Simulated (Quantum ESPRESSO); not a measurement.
# MgO (Periclase): what a setting does to the phonons, part 4 of 8

Which settings are enough for the phonons of MgO (Periclase)?

Quantum ESPRESSO 7.5; DFT LDA, scalar-relativistic, plane waves, PseudoDojo norm-conserving pseudopotentials.

So far. Step 18 (Linear response at Γ, cutoff 105 Ry): The highest optical mode without the LO-TO term lies at 409.2 cm⁻¹, -0.1 from the run before. Step 19 (The series together: ecutwfc): The loosest runs are far off; in its optical modes the run next to the reference lies 0.09 cm⁻¹ from it. The relaxed cell has a = 4.160 Å (conventional setting).

The database entry behind the starting cell differs from later determinations by our own check (about 0.1 % long), so it need not match the best structure at ambient conditions.

## (21) Linear response at Γ, k mesh 2×2×2

The response is a sum over the zone, so the k mesh is scanned at a fixed cell.

It starts from a fresh copy of the ground state of step 20.

The input, ph.in:

```
phonons
&inputph
   prefix = 'x'
   outdir = './tmp'
   fildyn = 's.dyn'
   tr2_ph = 1.0d-18
   epsil = .true.
/
0.000000000000 0.000000000000 0.000000000000
```

Started as:

```bash
OMP_NUM_THREADS=1 mpirun -n 4 ph.x -nk 2 -in ph.in > ph.out
```

The log of the run:

```text
[banners, grids, parts of the stress and lines that vanish by symmetry left out]
[banner, memory and clock lines left out]
Program PHONON v.7.5

[...]
Exchange-correlation= PW
                           (   1   4   0   0   0   0   0)
[...]
kinetic-energy cut-off    =      84.0000  Ry
     charge density cut-off    =     336.0000  Ry
     convergence threshold     =      1.0E-18
[...]
Exchange-correlation= PW
                           (   1   4   0   0   0   0   0)
[...]
q = (   0.0000000   0.0000000   0.0000000 )
     49 Sym.Ops. (with q -> -q+G )
     G cutoff =  263.0098  (   6314 G-vectors)     FFT grid: ( 36, 36, 36)
     number of k points=     3
[...]
Mode symmetry, O_h (m-3m)  point group:
[...]
Dielectric constant
[...]
End of electric fields calculation
          Dielectric constant in cartesian axis
          (       6.043042704       0.000000000       0.000000000 )
[...]
Ey  (        0.00000        1.82385       -0.00000 )
      Ez  (        0.00000       -0.00000        1.82385 )
           atom    2  O     Mean Z*:       -3.83428
      Ex  (       -3.83428       -0.00000        0.00000 )
      Ey  (        0.00000       -3.83428       -0.00000 )
      Ez  (        0.00000       -0.00000       -3.83428 )
          Effective charges Sum: Mean:       -2.01043
[...]
Effective charges (d Force / dE) in cartesian axis with asr applied:
           atom    1  Mg    Mean Z*:        2.82906
[...]
atom    2  O     Mean Z*:       -2.82906
[...]
q = (    0.000000000   0.000000000   0.000000000 )
[...]
freq (    1) =       0.072489 [THz] =       2.417965 [cm-1]
     freq (    2) =       0.072489 [THz] =       2.417965 [cm-1]
     freq (    3) =       0.072489 [THz] =       2.417965 [cm-1]
     freq (    4) =      11.219824 [THz] =     374.253047 [cm-1]
     freq (    5) =      11.219824 [THz] =     374.253047 [cm-1]
     freq (    6) =      11.219824 [THz] =     374.253047 [cm-1]
[...]
Mode symmetry, O_h (m-3m)  point group:
     freq (   1-   3) =          2.4  [cm-1]   --> T_1u G_15  G_4- I
     freq (   4-   6) =        374.3  [cm-1]   --> T_1u G_15  G_4- I
```

The job ended after 16 s (4 MPI ranks of Arm Neoverse N1, shared host; 65 s of CPU time).

## (22) Ground state, k mesh 3×3×3

The input, scf.in:

```
&control
   calculation = 'scf'
   prefix = 'x'
   outdir = './tmp'
   pseudo_dir = './pseudo'
   tprnfor = .true.
   tstress = .true.
/
&system
   ibrav = 0
   nat = 2
   ntyp = 2
   ecutwfc = 84.0
   occupations = 'fixed'
   nbnd = 10
/
&electrons
   conv_thr = 1.0d-12
   mixing_beta = 0.7
   electron_maxstep = 100
/
ATOMIC_SPECIES
 Mg     24.3050  Mg.upf
 O      15.9990  O.upf
CELL_PARAMETERS angstrom
    -2.080091125    0.000000000    2.080091125
     0.000000000    2.080091125    2.080091125
    -2.080091125    2.080091125    0.000000000
ATOMIC_POSITIONS crystal
 Mg     0.000000000   0.000000000   0.000000000
 O      0.500000000   0.500000000   0.500000000
K_POINTS automatic
 3 3 3 0 0 0
```

Started as:

```bash
OMP_NUM_THREADS=1 mpirun -n 4 pw.x -nk 4 -in scf.in > scf.out
```

The log of the run:

```text
[banners, grids, parts of the stress and lines that vanish by symmetry left out]
[banner, memory and clock lines left out]
Program PWSCF v.7.5

[...]
kinetic-energy cutoff     =      84.0000  Ry
     charge density cutoff     =     336.0000  Ry
     scf convergence threshold =      1.0E-12
[...]
Exchange-correlation= SLA  PW   NOGX NOGC
                           (   1   4   0   0   0   0   0)
[...]
48 Sym. Ops., with inversion, found
[...]
number of k points=     4
[...]
End of self-consistent calculation
[...]
highest occupied, lowest unoccupied level (ev):     8.2386   13.2504
!    total energy              =    -151.82812872 Ry
[...]
convergence has been achieved in  11 iterations
[...]
atom    1 type  1   force =    -0.00000000    0.00000000   -0.00000000
     atom    2 type  2   force =     0.00000000    0.00000000   -0.00000000
     Total force =     0.000000     Total SCF correction =     0.000000
[...]
total   stress  (Ry/bohr**3)                   (kbar)     P=        4.61
[...]
XML data file, charge density, pseudopotentials, collected wavefunctions
```

Elapsed: 1.7 s, on 4 MPI ranks.

## (23) Linear response at Γ, k mesh 3×3×3

It starts from a fresh copy of the ground state of step 22.

ph.in is that of step 21.

Started as:

```bash
OMP_NUM_THREADS=1 mpirun -n 4 ph.x -nk 4 -in ph.in > ph.out
```

The log of the run:

```text
[banners, grids, parts of the stress and lines that vanish by symmetry left out]
[banner, memory and clock lines left out]
Program PHONON v.7.5

[...]
Exchange-correlation= PW
                           (   1   4   0   0   0   0   0)
[...]
kinetic-energy cut-off    =      84.0000  Ry
     charge density cut-off    =     336.0000  Ry
     convergence threshold     =      1.0E-18
[...]
Exchange-correlation= PW
                           (   1   4   0   0   0   0   0)
[...]
q = (   0.0000000   0.0000000   0.0000000 )
     49 Sym.Ops. (with q -> -q+G )
     G cutoff =  263.0098  (  12627 G-vectors)     FFT grid: ( 36, 36, 36)
     number of k points=     4
[...]
Mode symmetry, O_h (m-3m)  point group:
[...]
Dielectric constant
[...]
End of electric fields calculation
          Dielectric constant in cartesian axis
          (       3.797703634      -0.000000000      -0.000000000 )
[...]
Ey  (        0.00000        1.94881       -0.00000 )
      Ez  (        0.00000       -0.00000        1.94881 )
           atom    2  O     Mean Z*:       -2.35945
      Ex  (       -2.35945        0.00000        0.00000 )
      Ey  (        0.00000       -2.35945       -0.00000 )
      Ez  (        0.00000       -0.00000       -2.35945 )
          Effective charges Sum: Mean:       -0.41064
[...]
Effective charges (d Force / dE) in cartesian axis with asr applied:
           atom    1  Mg    Mean Z*:        2.15413
[...]
atom    2  O     Mean Z*:       -2.15413
[...]
q = (    0.000000000   0.000000000   0.000000000 )
[...]
freq (    1) =       0.099338 [THz] =       3.313552 [cm-1]
     freq (    2) =       0.099338 [THz] =       3.313552 [cm-1]
     freq (    3) =       0.099338 [THz] =       3.313552 [cm-1]
     freq (    4) =      12.110283 [THz] =     403.955550 [cm-1]
     freq (    5) =      12.110283 [THz] =     403.955550 [cm-1]
     freq (    6) =      12.110283 [THz] =     403.955550 [cm-1]
[...]
Mode symmetry, O_h (m-3m)  point group:
     freq (   1-   3) =          3.3  [cm-1]   --> T_1u G_15  G_4- I
     freq (   4-   6) =        404.0  [cm-1]   --> T_1u G_15  G_4- I
```

Run time: 15 s. Hardware: 4 MPI ranks; 60 s of CPU time.

## (24) Ground state, k mesh 4×4×4

Changes to scf.in since step 22:

```diff
@@ -32,2 +32,2 @@
 K_POINTS automatic
- 3 3 3 0 0 0
+ 4 4 4 0 0 0
```

Started as:

```bash
OMP_NUM_THREADS=1 mpirun -n 4 pw.x -nk 4 -in scf.in > scf.out
```

The log of the run:

```text
[banners, grids, parts of the stress and lines that vanish by symmetry left out]
[banner, memory and clock lines left out]
Program PWSCF v.7.5

[...]
kinetic-energy cutoff     =      84.0000  Ry
     charge density cutoff     =     336.0000  Ry
     scf convergence threshold =      1.0E-12
[...]
Exchange-correlation= SLA  PW   NOGX NOGC
                           (   1   4   0   0   0   0   0)
[...]
48 Sym. Ops., with inversion, found
[...]
number of k points=     8
[...]
End of self-consistent calculation
[...]
highest occupied, lowest unoccupied level (ev):     8.1721   13.2255
!    total energy              =    -151.83421868 Ry
[...]
convergence has been achieved in  12 iterations
[...]
atom    1 type  1   force =     0.00000000    0.00000000    0.00000000
     atom    2 type  2   force =     0.00000000   -0.00000000    0.00000000
     Total force =     0.000000     Total SCF correction =     0.000000
[...]
total   stress  (Ry/bohr**3)                   (kbar)     P=       -0.04
[...]
XML data file, charge density, pseudopotentials, collected wavefunctions
```

Elapsed: 2.3 s, on 4 MPI ranks; 8.8 s of CPU time.

## (25) Linear response at Γ, k mesh 4×4×4

It starts from a fresh copy of the ground state of step 24.

ph.in is that of step 23.

Started as:

```bash
OMP_NUM_THREADS=1 mpirun -n 4 ph.x -nk 4 -in ph.in > ph.out
```

The log of the run:

```text
[banners, grids, parts of the stress and lines that vanish by symmetry left out]
[banner, memory and clock lines left out]
Program PHONON v.7.5

[...]
Exchange-correlation= PW
                           (   1   4   0   0   0   0   0)
[...]
kinetic-energy cut-off    =      84.0000  Ry
     charge density cut-off    =     336.0000  Ry
     convergence threshold     =      1.0E-18
[...]
Exchange-correlation= PW
                           (   1   4   0   0   0   0   0)
[...]
q = (   0.0000000   0.0000000   0.0000000 )
     49 Sym.Ops. (with q -> -q+G )
     G cutoff =  263.0098  (  12627 G-vectors)     FFT grid: ( 36, 36, 36)
     number of k points=     8
[...]
Mode symmetry, O_h (m-3m)  point group:
[...]
Dielectric constant
[...]
End of electric fields calculation
          Dielectric constant in cartesian axis
          (       3.346575845       0.000000000       0.000000000 )
[...]
Ey  (        0.00000        1.96626        0.00000 )
      Ez  (       -0.00000        0.00000        1.96626 )
           atom    2  O     Mean Z*:       -2.06176
      Ex  (       -2.06176        0.00000        0.00000 )
      Ey  (        0.00000       -2.06176       -0.00000 )
      Ez  (        0.00000       -0.00000       -2.06176 )
          Effective charges Sum: Mean:       -0.09550
[...]
Effective charges (d Force / dE) in cartesian axis with asr applied:
           atom    1  Mg    Mean Z*:        2.01401
[...]
atom    2  O     Mean Z*:       -2.01401
[...]
q = (    0.000000000   0.000000000   0.000000000 )
[...]
freq (    1) =       0.087847 [THz] =       2.930268 [cm-1]
     freq (    2) =       0.087847 [THz] =       2.930268 [cm-1]
     freq (    3) =       0.087847 [THz] =       2.930268 [cm-1]
     freq (    4) =      12.241433 [THz] =     408.330257 [cm-1]
     freq (    5) =      12.241433 [THz] =     408.330257 [cm-1]
     freq (    6) =      12.241433 [THz] =     408.330257 [cm-1]
[...]
Mode symmetry, O_h (m-3m)  point group:
     freq (   1-   3) =          2.9  [cm-1]   --> T_1u G_15  G_4- I
     freq (   4-   6) =        408.3  [cm-1]   --> T_1u G_15  G_4- I
```

Wall time 25 s (4 MPI ranks); 1.7 min of CPU time.

## (26) Ground state, k mesh 6×6×6

Changes to scf.in since step 24:

```diff
@@ -32,2 +32,2 @@
 K_POINTS automatic
- 4 4 4 0 0 0
+ 6 6 6 0 0 0
```

Started as:

```bash
OMP_NUM_THREADS=1 mpirun -n 4 pw.x -nk 4 -in scf.in > scf.out
```

The log of the run:

```text
[banners, grids, parts of the stress and lines that vanish by symmetry left out]
[banner, memory and clock lines left out]
Program PWSCF v.7.5

[...]
kinetic-energy cutoff     =      84.0000  Ry
     charge density cutoff     =     336.0000  Ry
     scf convergence threshold =      1.0E-12
[...]
Exchange-correlation= SLA  PW   NOGX NOGC
                           (   1   4   0   0   0   0   0)
[...]
48 Sym. Ops., with inversion, found
[...]
number of k points=    16
[...]
End of self-consistent calculation
[...]
highest occupied, lowest unoccupied level (ev):     8.1579   13.2202
!    total energy              =    -151.83516344 Ry
[...]
convergence has been achieved in  12 iterations
[...]
atom    1 type  1   force =     0.00000000    0.00000000    0.00000000
     atom    2 type  2   force =     0.00000000    0.00000000    0.00000000
     Total force =     0.000000     Total SCF correction =     0.000000
[...]
total   stress  (Ry/bohr**3)                   (kbar)     P=       -0.47
[...]
XML data file, charge density, pseudopotentials, collected wavefunctions
```

Wall time 3.4 s (4 MPI ranks); 13 s of CPU time.

## (27) Linear response at Γ, k mesh 6×6×6

It starts from a fresh copy of the ground state of step 26.

ph.in is that of step 25.

Started as:

```bash
OMP_NUM_THREADS=1 mpirun -n 4 ph.x -nk 4 -in ph.in > ph.out
```

The log of the run:

```text
[banners, grids, parts of the stress and lines that vanish by symmetry left out]
[banner, memory and clock lines left out]
Program PHONON v.7.5

[...]
Exchange-correlation= PW
                           (   1   4   0   0   0   0   0)
[...]
kinetic-energy cut-off    =      84.0000  Ry
     charge density cut-off    =     336.0000  Ry
     convergence threshold     =      1.0E-18
[...]
Exchange-correlation= PW
                           (   1   4   0   0   0   0   0)
[...]
q = (   0.0000000   0.0000000   0.0000000 )
     49 Sym.Ops. (with q -> -q+G )
     G cutoff =  263.0098  (  12627 G-vectors)     FFT grid: ( 36, 36, 36)
     number of k points=    16
[...]
Mode symmetry, O_h (m-3m)  point group:
[...]
Dielectric constant
[...]
End of electric fields calculation
          Dielectric constant in cartesian axis
          (       3.184498673       0.000000000       0.000000000 )
[...]
Ey  (        0.00000        1.97173       -0.00000 )
      Ez  (        0.00000       -0.00000        1.97173 )
           atom    2  O     Mean Z*:       -1.97645
      Ex  (       -1.97645        0.00000       -0.00000 )
      Ey  (        0.00000       -1.97645        0.00000 )
      Ez  (       -0.00000        0.00000       -1.97645 )
          Effective charges Sum: Mean:       -0.00472
[...]
Effective charges (d Force / dE) in cartesian axis with asr applied:
           atom    1  Mg    Mean Z*:        1.97409
[...]
atom    2  O     Mean Z*:       -1.97409
[...]
q = (    0.000000000   0.000000000   0.000000000 )
[...]
freq (    1) =       0.099993 [THz] =       3.335395 [cm-1]
     freq (    2) =       0.099993 [THz] =       3.335395 [cm-1]
     freq (    3) =       0.099993 [THz] =       3.335395 [cm-1]
     freq (    4) =      12.268671 [THz] =     409.238812 [cm-1]
     freq (    5) =      12.268671 [THz] =     409.238812 [cm-1]
     freq (    6) =      12.268671 [THz] =     409.238812 [cm-1]
[...]
Mode symmetry, O_h (m-3m)  point group:
     freq (   1-   3) =          3.3  [cm-1]   --> T_1u G_15  G_4- I
     freq (   4-   6) =        409.2  [cm-1]   --> T_1u G_15  G_4- I
```

Elapsed: 47 s, on 4 MPI ranks; 3.1 min of CPU time.

## (28) Self-consistent run for the response, k mesh 8×8×8

Changes to scf.in since step 26:

```diff
@@ -32,2 +32,2 @@
 K_POINTS automatic
- 6 6 6 0 0 0
+ 8 8 8 0 0 0
```

Started as:

```bash
OMP_NUM_THREADS=1 mpirun -n 4 pw.x -nk 4 -in scf.in > scf.out
```

The log of the run:

```text
[banners, grids, parts of the stress and lines that vanish by symmetry left out]
[banner, memory and clock lines left out]
Program PWSCF v.7.5

[...]
kinetic-energy cutoff     =      84.0000  Ry
     charge density cutoff     =     336.0000  Ry
     scf convergence threshold =      1.0E-12
[...]
Exchange-correlation= SLA  PW   NOGX NOGC
                           (   1   4   0   0   0   0   0)
[...]
48 Sym. Ops., with inversion, found
[...]
number of k points=    29
[...]
End of self-consistent calculation
[...]
highest occupied, lowest unoccupied level (ev):     8.1572   13.2199
!    total energy              =    -151.83519057 Ry
[...]
convergence has been achieved in  13 iterations
[...]
atom    1 type  1   force =     0.00000000    0.00000000    0.00000000
     atom    2 type  2   force =     0.00000000    0.00000000    0.00000000
     Total force =     0.000000     Total SCF correction =     0.000000
[...]
total   stress  (Ry/bohr**3)                   (kbar)     P=       -0.47
[...]
XML data file, charge density, pseudopotentials, collected wavefunctions
```

It took 5.9 s on 4 MPI ranks.

## (29) Linear response at Γ, k mesh 8×8×8

It starts from a fresh copy of the ground state of step 28.

ph.in is that of step 27.

Started as:

```bash
OMP_NUM_THREADS=1 mpirun -n 4 ph.x -nk 4 -in ph.in > ph.out
```

The log of the run:

```text
[banners, grids, parts of the stress and lines that vanish by symmetry left out]
[banner, memory and clock lines left out]
Program PHONON v.7.5

[...]
Exchange-correlation= PW
                           (   1   4   0   0   0   0   0)
[...]
kinetic-energy cut-off    =      84.0000  Ry
     charge density cut-off    =     336.0000  Ry
     convergence threshold     =      1.0E-18
[...]
Exchange-correlation= PW
                           (   1   4   0   0   0   0   0)
[...]
q = (   0.0000000   0.0000000   0.0000000 )
     49 Sym.Ops. (with q -> -q+G )
     G cutoff =  263.0098  (  12627 G-vectors)     FFT grid: ( 36, 36, 36)
     number of k points=    29
[...]
Mode symmetry, O_h (m-3m)  point group:
[...]
Dielectric constant
[...]
End of electric fields calculation
          Dielectric constant in cartesian axis
          (       3.171112103      -0.000000000      -0.000000000 )
[...]
Ey  (       -0.00000        1.97195        0.00000 )
      Ez  (        0.00000        0.00000        1.97195 )
           atom    2  O     Mean Z*:       -1.97155
      Ex  (       -1.97155        0.00000       -0.00000 )
      Ey  (        0.00000       -1.97155       -0.00000 )
      Ez  (       -0.00000       -0.00000       -1.97155 )
          Effective charges Sum: Mean:        0.00041
[...]
Effective charges (d Force / dE) in cartesian axis with asr applied:
           atom    1  Mg    Mean Z*:        1.97175
[...]
atom    2  O     Mean Z*:       -1.97175
[...]
q = (    0.000000000   0.000000000   0.000000000 )
[...]
freq (    1) =       0.100009 [THz] =       3.335956 [cm-1]
     freq (    2) =       0.100009 [THz] =       3.335956 [cm-1]
     freq (    3) =       0.100009 [THz] =       3.335956 [cm-1]
     freq (    4) =      12.269287 [THz] =     409.259371 [cm-1]
     freq (    5) =      12.269287 [THz] =     409.259371 [cm-1]
     freq (    6) =      12.269287 [THz] =     409.259371 [cm-1]
[...]
Mode symmetry, O_h (m-3m)  point group:
     freq (   1-   3) =          3.3  [cm-1]   --> T_1u G_15  G_4- I
     freq (   4-   6) =        409.3  [cm-1]   --> T_1u G_15  G_4- I
```

Run time: 87 s. Hardware: 4 MPI ranks; 5.8 min of CPU time.

## (30) Zone-centre response, k mesh 12×12×12

It starts from a fresh copy of the ground state of step 4.

ph.in is that of step 29.

The log of the run:

```text
[banners, grids, parts of the stress and lines that vanish by symmetry left out]
[banner, memory and clock lines left out]
Program PHONON v.7.5

[...]
Exchange-correlation= PW
                           (   1   4   0   0   0   0   0)
[...]
kinetic-energy cut-off    =      84.0000  Ry
     charge density cut-off    =     336.0000  Ry
     convergence threshold     =      1.0E-18
[...]
Exchange-correlation= PW
                           (   1   4   0   0   0   0   0)
[...]
q = (   0.0000000   0.0000000   0.0000000 )
     49 Sym.Ops. (with q -> -q+G )
     G cutoff =  263.0098  (  12627 G-vectors)     FFT grid: ( 36, 36, 36)
     number of k points=    72
[...]
Mode symmetry, O_h (m-3m)  point group:
[...]
Dielectric constant
[...]
End of electric fields calculation
          Dielectric constant in cartesian axis
          (       3.171221943       0.000000000       0.000000000 )
[...]
Ey  (        0.00000        1.97182       -0.00000 )
      Ez  (       -0.00000       -0.00000        1.97182 )
           atom    2  O     Mean Z*:       -1.97155
      Ex  (       -1.97155        0.00000       -0.00000 )
      Ey  (       -0.00000       -1.97155       -0.00000 )
      Ez  (       -0.00000        0.00000       -1.97155 )
          Effective charges Sum: Mean:        0.00027
[...]
Effective charges (d Force / dE) in cartesian axis with asr applied:
           atom    1  Mg    Mean Z*:        1.97168
[...]
atom    2  O     Mean Z*:       -1.97168
[...]
q = (    0.000000000   0.000000000   0.000000000 )
[...]
freq (    1) =       0.104050 [THz] =       3.470729 [cm-1]
     freq (    2) =       0.104050 [THz] =       3.470729 [cm-1]
     freq (    3) =       0.104050 [THz] =       3.470729 [cm-1]
     freq (    4) =      12.269586 [THz] =     409.269332 [cm-1]
     freq (    5) =      12.269586 [THz] =     409.269332 [cm-1]
     freq (    6) =      12.269586 [THz] =     409.269332 [cm-1]
[...]
Mode symmetry, O_h (m-3m)  point group:
     freq (   1-   3) =          3.5  [cm-1]   --> T_1u G_15  G_4- I
     freq (   4-   6) =        409.3  [cm-1]   --> T_1u G_15  G_4- I
```

It took 3.4 min on 4 MPI ranks; 13 min of CPU time.

The highest optical mode without the LO-TO term lies at 409.3 cm⁻¹, +0.0 from the run before.

[end of part 4 of 8]

[Host names and launcher messages were left out of these logs when they were recorded.]

[Logs are printed without paths, hosts, clocks, repeated set-up lines and the standing remarks that a program may print on its own settings, such as how far it seeks lower states.]

[Hosts, paths, dates, database ids (printed as entryN), source tags and the programs' standing remarks are cut or masked in the printed files.]
